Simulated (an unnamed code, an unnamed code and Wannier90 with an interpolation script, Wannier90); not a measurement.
# Diamond (Fd-3m, 2 atoms a cell): quasiparticle bands by Wannier interpolation, part 2 of 3

G0W0 gives levels on a mesh alone; what do the bands of Diamond (Fd-3m, 2 atoms a cell) look like between the points?

unnamed code; LDA, Wannier functions and G0W0, plane waves, PAW. Known limits of the many-body steps: not at the basis limit.

So far. Step 2 (LDA bands): The gap is indirect, with the least direct gap 1.43 eV higher.

## Step 4: Wannier functions by Wannier90 (C:2s C:2p) on 12×12×12

Localised functions give a small Hamiltonian that interpolates between mesh points at no cost.

This step: maximally localised Wannier functions from the overlaps of LDA states (plane waves, PAW).

Contents of w.win:

```
num_iter = 1200
conv_tol = 1.0e-8
conv_window = 5
dis_num_iter = 4000
dis_conv_tol = 1.0e-8
dis_mix_ratio = 0.7
write_hr = true
use_ws_distance = false
num_print_cycles = 50
! dft wannier90 interface
! projections by site (counted from 0) and shell: 0 2S, 1 2S, 0 2P, 1 2P
! states of the run's bands (counted from 1): 1-9
num_bands = 9
num_wann  = 8
dis_win_min = -8.42
dis_win_max = 30.67
dis_froz_min = -8.42
dis_froz_max = 20.17
guiding_centres = true

begin unit_cell_cart
Ang
                      0.0                  1.78337                  1.78337
                  1.78337                      0.0                  1.78337
                  1.78337                  1.78337                      0.0
end unit_cell_cart

begin atoms_frac
C                        0.5                      0.5                      0.5
C                       0.75                     0.75                     0.75
end atoms_frac

mp_grid = 12 12 12

[... the mesh's points ...]
```

On the command line:

```sh
$ OMP_NUM_THREADS=1 mpirun -n 8 wannier90.x w > wannier90.x.log
```

The program printed:

```text
TEM
                                    ------

                              Lattice Vectors (Ang)
                    a_1     0.000000   1.783370   1.783370
                    a_2     1.783370   0.000000   1.783370
                    a_3     1.783370   1.783370   0.000000

                   Unit Cell Volume:      11.34369  (Ang^3)

                        Reciprocal-Space Vectors (Ang^-1)
                    b_1    -1.761605   1.761605   1.761605
                    b_2     1.761605  -1.761605   1.761605
                    b_3     1.761605   1.761605  -1.761605

 *----------------------------------------------------------------------------*
 |   Site       Fractional Coordinate          Cartesian Coordinate (Ang)     |
 +----------------------------------------------------------------------------+
 | c    1   0.50000   0.50000   0.50000   |    1.78337   1.78337   1.78337    |
 | c    2   0.75000   0.75000   0.75000   |    2.67505   2.67505   2.67505    |
 *----------------------------------------------------------------------------*
                                ------------
                                K-POINT GRID
                                ------------

             Grid size = 12 x 12 x 12      Total points = 1728

 *---------------------------------- MAIN ------------------------------------*
 |  Number of Wannier Functions               :                 8             |
 |  Number of Objective Wannier Functions     :                 8             |
 |  Number of input Bloch states              :                 9             |
 |  Output verbosity (1=low, 5=high)          :                 1             |
 |  Timing Level (1=low, 5=high)              :                 1             |
 |  Optimisation (0=memory, 3=speed)          :                 3             |
 |  Length Unit                               :               Ang             |
 |  Post-processing setup (write *.nnkp)      :                 F             |
 |  Using Gamma-only branch of algorithms     :                 F             |
 *----------------------------------------------------------------------------*
 *------------------------------- WANNIERISE ---------------------------------*
 |  Total number of iterations                :              1200             |
 |  Number of CG steps before reset           :                 5             |
 |  Trial step length for line search         :             2.000             |
 |  Convergence tolerence                     :         0.100E-07             |
 |  Convergence window                        :                 5             |
 |  Iterations between writing output         :                50             |
 |  Iterations between backing up to disk     :               100             |
 |  Write r^2_nm to file                      :                 F             |
 |  Write xyz WF centres to file              :                 F             |
 |  Write on-site energies <0n|H|0n> to file  :                 F             |
 |  Use guiding centre to control phases      :                 T             |
 |  Use phases for initial projections        :                 F             |
 |  Iterations before starting guiding centres:                 0             |
 |  Iterations between using guiding centres  :                 1             |
 *----------------------------------------------------------------------------*
 *------------------------------- DISENTANGLE --------------------------------*
 |  Using band disentanglement                :                 T             |
 |  Total number of iterations                :              4000             |
 |  Mixing ratio                              :             0.700             |
 |  Convergence tolerence                     :         1.000E-08             |
 |  Convergence window                        :                 3             |
 *----------------------------------------------------------------------------*
 *-------------------------------- PLOTTING ----------------------------------*
 |  Plotting Hamiltonian in WF basis          :                 T             |
 *----------------------------------------------------------------------------*

 *---------------------------------- K-MESH ----------------------------------*
 +----------------------------------------------------------------------------+
 |                    Distance to Nearest-Neighbour Shells                    |
 |                    ------------------------------------                    |
 |          Shell             Distance (Ang^-1)          Multiplicity         |
 |          -----             -----------------          ------------         |
 |             1                   0.254266                      8            |
 |             2                   0.293601                      6            |
 |             3                   0.415214                     12            |
 |             4                   0.486882                     24            |
 |             5                   0.508531                      8            |
 |             6                   0.587202                      6            |
 |             7                   0.639888                     24            |
 |             8                   0.656511                     24            |
[...]
Starting a new Wannier90 calculation ...

 Reading overlaps from w.mmn    : dft wannier90 interface

 Reading projections from w.amn : dft wannier90 interface

 *------------------------------- DISENTANGLE --------------------------------*
 +----------------------------------------------------------------------------+
 |                              Energy  Windows                               |
 |                              ---------------                               |
 |                   Outer:   -8.42000  to   30.67000  (eV)                   |
 |                   Inner:   -8.42000  to   20.17000  (eV)                   |
 +----------------------------------------------------------------------------+
   Number of target bands to extract:    8

                   Unitarised projection of Wannier functions
                   ------------------------------------------
   A_mn = <psi_m|g_n> --> S = A.A^+ --> U = S^-1/2.A
   In dis_project... done
   Using an inner window (linner = T)
   In dis_proj_froz... done

                   Extraction of optimally-connected subspace
                   ------------------------------------------
 +---------------------------------------------------------------------+<-- DIS
 |  Iter     Omega_I(i-1)      Omega_I(i)      Delta (frac.)           |<-- DIS
 +---------------------------------------------------------------------+<-- DIS
       1       6.22174176       6.11138510       1.806E-02              <-- DIS
       2       6.14293635       6.10690249       5.901E-03              <-- DIS
       3       6.11741395       6.10564151       1.928E-03              <-- DIS

             <<<      Delta < 1.000E-08  over  3 iterations     >>>
             <<< Disentanglement convergence criteria satisfied >>>

        Final Omega_I     6.10510768 (Ang^2)

 +----------------------------------------------------------------------------+

 Writing checkpoint file w.chk... done

 *------------------------------- WANNIERISE ---------------------------------*
 +--------------------------------------------------------------------+<-- CONV
 | Iter  Delta Spread     RMS Gradient      Spread (Ang^2)            |<-- CONV
 +--------------------------------------------------------------------+<-- CONV

 ------------------------------------------------------------------------------
 Initial State
  WF centre and spread    1  (  1.783370,  1.783370,  1.783370 )     1.41571065
  WF centre and spread    2  (  2.675055,  2.675055,  2.675055 )     1.41571065
  WF centre and spread    3  (  1.783370,  1.783370,  1.783370 )     1.16878785
  WF centre and spread    4  (  1.783370,  1.783370,  1.783370 )     1.16878785
  WF centre and spread    5  (  1.783370,  1.783370,  1.783370 )     1.16878785
  WF centre and spread    6  (  2.675055,  2.675055,  2.675055 )     1.16878785
  WF centre and spread    7  (  2.675055,  2.675055,  2.675055 )     1.16878785
  WF centre and spread    8  (  2.675055,  2.675055,  2.675055 )     1.16878785
  Sum of centres and spreads ( 17.833700, 17.833700, 17.833700 )     9.84414841

      0     0.984E+01     0.0000000000        9.8441484110       0.11  <-- CONV
        O_D=      0.0891294 O_OD=      3.6499113 O_TOT=      9.8441484 <-- SPRD
 ------------------------------------------------------------------------------
 Cycle:      1
  WF centre and spread    1  (  1.783370,  1.783370,  1.783370 )     1.27506238
  WF centre and spread    2  (  2.675055,  2.675055,  2.675055 )     1.27506238
[...]
Sum of centres and spreads ( 17.833700, 17.833700, 17.833700 )     9.56243855

      1    -0.282E+00     0.0931418758        9.5624385516       0.13  <-- CONV
        O_D=      0.0913232 O_OD=      3.3660077 O_TOT=      9.5624386 <-- SPRD
 Delta: O_D=  0.2193786E-02 O_OD= -0.2839036E+00 O_TOT= -0.2817099E+00 <-- DLTA
 ------------------------------------------------------------------------------
 Cycle:     50
[...]
Sum of centres and spreads ( 17.833700, 17.833700, 17.833700 )     9.02833874

     50    -0.279E-10     0.0000388170        9.0283387395       0.85  <-- CONV
        O_D=      0.0784983 O_OD=      2.8447328 O_TOT=      9.0283387 <-- SPRD
 Delta: O_D=  0.6168516E-09 O_OD= -0.6447096E-09 O_TOT= -0.2785860E-10 <-- DLTA
 ------------------------------------------------------------------------------

             <<<     Delta < 1.000E-08  over  5 iterations     >>>
             <<< Wannierisation convergence criteria satisfied >>>

 Final State
[...]
WF centre and spread    4  (  1.783370,  1.783370,  1.783370 )     1.20460285
  WF centre and spread    5  (  1.783370,  1.783370,  1.783370 )     1.20460285
  WF centre and spread    6  (  2.675055,  2.675055,  2.675055 )     1.20460285
  WF centre and spread    7  (  2.675055,  2.675055,  2.675055 )     1.20460285
  WF centre and spread    8  (  2.675055,  2.675055,  2.675055 )     1.20460285
  Sum of centres and spreads ( 17.833700, 17.833700, 17.833700 )     9.02833867

         Spreads (Ang^2)       Omega I      =     6.105107682
        ================       Omega D      =     0.078500279
                               Omega OD     =     2.844730712
    Final Spread (Ang^2)       Omega Total  =     9.028338673
 ------------------------------------------------------------------------------

 Writing checkpoint file w.chk... done

 *---------------------------------------------------------------------------*
 |                               PLOTTING                                    |
 *---------------------------------------------------------------------------*

 All done: wannier90 exiting
```

This step gave:

```
gauge-invariant spread     : 6.105 Å²
diagonal spread            : 0.07850 Å²
off-diagonal spread        : 2.845 Å²
total spread               : 9.028 Å²
disentanglement steps      : 15
r.m.s. interpolation error : 0.002636 eV
r.m.s. error near the gap  : 0.004076 eV
```

Near the gap the model misses directly solved bands by 4.1 meV r.m.s. and by 22 meV at most in the window tested. This tests the starting bands, not the corrections carried with them.

Wannier functions, by row:

```
function  x (Å)  y (Å)  z (Å)  spread (Å²)  nearest atom  distance (Å)
       1  1.783  1.783  1.783          0.9            C1             0
       2  2.675  2.675  2.675          0.9            C2             0
       3  1.783  1.783  1.783        1.205            C1             0
       4  1.783  1.783  1.783        1.205            C1             0
       5  1.783  1.783  1.783        1.205            C1             0
       6  2.675  2.675  2.675        1.205            C2             0
       7  2.675  2.675  2.675        1.205            C2             0
       8  2.675  2.675  2.675        1.205            C2             0
```

Frozen up to 7.11 eV; above it the model need not follow the bands. The electronic bands at the labelled points (eV, zero at the valence-band top; v1 is the highest filled band, c1 the lowest empty one):

```
    point      v4      v3     v2     v1     c1     c2     c3     c4
        Γ  -21.33    0.00   0.00   0.00   5.54   5.54   5.54  13.50
  halfway  -19.05   -4.41  -4.12  -4.12   4.41  10.18  11.48  11.48
        X  -12.62  -12.62  -6.30  -6.30   4.71   4.71  16.61  16.61
  halfway  -12.52  -12.36  -7.58  -6.06   4.94   6.63  15.93  16.28
        U  -12.78  -11.60  -9.36  -5.36   5.62  10.68  14.20  15.48
jump to K  -12.78  -11.60  -9.36  -5.36   5.62  10.68  14.20  15.48
  halfway  -18.77   -6.43  -5.56  -1.75   8.08   8.61   9.98  13.60
        Γ  -21.33    0.00   0.00   0.00   5.54   5.54   5.54  13.50
  halfway  -19.61   -6.54  -1.75  -1.75   7.72   7.72   8.18  14.55
        L  -15.49  -13.37  -2.80  -2.80   8.39   8.39   8.99  15.38
  halfway  -14.48  -12.33  -6.27  -4.70   8.18   9.45  13.00  14.63
        W  -11.79  -11.79  -8.36  -8.36  10.44  10.44  12.31  12.31
  halfway  -12.27  -12.27  -7.33  -7.33   6.82   6.82  15.41  15.41
        X  -12.62  -12.62  -6.30  -6.30   4.71   4.71  16.61  16.61
```

The same for Kohn-Sham, solved directly:

```
point      v4      v3     v2     v1     c1     c2     c3     c4
    Γ  -21.33    0.00   0.00   0.00   5.54   5.54   5.54  13.50
    X  -12.62  -12.62  -6.30  -6.30   4.71   4.71  16.61  16.61
    U  -12.78  -11.60  -9.37  -5.37   5.62  10.65  14.22  15.50
    K  -12.78  -11.60  -9.37  -5.37   5.62  10.65  14.22  15.50
    Γ  -21.33    0.00   0.00   0.00   5.54   5.54   5.54  13.50
    L  -15.49  -13.37  -2.80  -2.80   8.39   8.39   8.99  15.38
    W  -11.79  -11.79  -8.36  -8.36  10.44  10.44  12.31  12.31
    X  -12.62  -12.62  -6.30  -6.30   4.71   4.71  16.61  16.61
```

The first set of electronic bands as a text plot (rows in eV, shown from -8.0 to 10.1 only):

```
    9.7 |    ++          +      +                  +  ++ + +
    9.0 |                      +++            ++++++++  +
    8.2 |   +   +       +      +++++        ++++++++++++    +
    7.5 |        +           ++  +++      +++                +
    6.7 |  +           +    +     +++    ++
    6.0 | +       ++      ++        ++  ++                    +
    5.2 |++++       + ++++            ++                       +
    4.4 |    ++++++++++                                         +
    3.7 |
    2.9 |
    2.2 |
    1.4 |
    0.7 |
   -0.1 |**                         ******
   -0.8 |  *                     *** *  * *
   -1.6 |  **                   *   *    * **
   -2.3 |   *                  *             ***
   -3.1 |    **              **   **      *     ****
   -3.9 |      *            *    *                 ***
   -4.6 |      **          *     *         *        * *
   -5.4 |        *       **     *                    * *
   -6.1 |       * *******       *                     * *       *
   -6.9 |             *        *            *          *      **
   -7.6 |        *     *     ***                         *  **
         Γ           X  U|K            Γ         L        W     X
```

[end of part 2 of 3]

[Paths, hosts, dates, memory and timing lines, banners, echoed tables and standing remarks are left out of the program output.]

[Logs are printed without paths, hosts, clocks, repeated set-up lines and the standing remarks that a program may print on its own settings, such as how far it seeks lower states.]

[Runs of the session that timed out or met a known fault of the program may be left out.]

[Hosts, paths, dates, database ids (printed as entryN), source tags and the programs' standing remarks are cut or masked in the printed files.]
